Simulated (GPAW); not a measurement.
Planning a run of GPAW 26.7.0 on PbS (R3m). The input:

```python
import json
import numpy as np
from gpaw.mpi import world
from gpaw.response.g0w0 import G0W0

gw = G0W0('full.gpw',
    filename='gw',
    kpts=[0, 19],
    bands=(8, 12),
    ecut=39,
    nbands=29,
    integrate_gamma='WS',
    ppa=True)
gw.calculate()
res = {mode: {k: v for k, v in r.items() if k != 'sigma_eskwn'}
       for mode, r in gw.all_results.items()}

if world.rank == 0:
    with open('result.json', 'w') as f:
        json.dump(res, f, default=lambda x: x.tolist())
```

```sh
mpirun -n 4 gpaw python run.py
```

The stored states that it reads are on a 6×6×6 mesh. The structure is trigonal, space group R3m (No. 160). The conventional cell has a = 4.225 Å, b = 4.225 Å, c = 10.356 Å, α = 90.00°, β = 90.00°, γ = 120.00°. Nearest to Pb lie 6 S at 2.96 to 3.02 Å. Nearest to S lie 6 Pb at 2.96 to 3.02 Å. Farther neighbours and most contacts between anions are not listed.

Q: How long will it take on 4 MPI ranks of Arm Neoverse V1, shared host, and how much memory?

It took 62 s; on shared hardware allow 31 s to 2.1 min. Peak host memory was 1.5 GiB.

The screening grows as filled bands × empty bands × pairs of k points, times the square of the screening basis for the matrix.

[Paths, hosts, dates, memory and timing lines, banners, echoed tables and standing remarks are left out of the program output.]

[Logs are printed without paths, hosts, clocks, repeated set-up lines and the standing remarks that a program may print on its own settings, such as how far it seeks lower states.]

[Runs of the session that timed out or met a known fault of the program may be left out.]

[Hosts, paths, dates, database ids (printed as entryN), source tags and the programs' standing remarks are cut or masked in the printed files.]
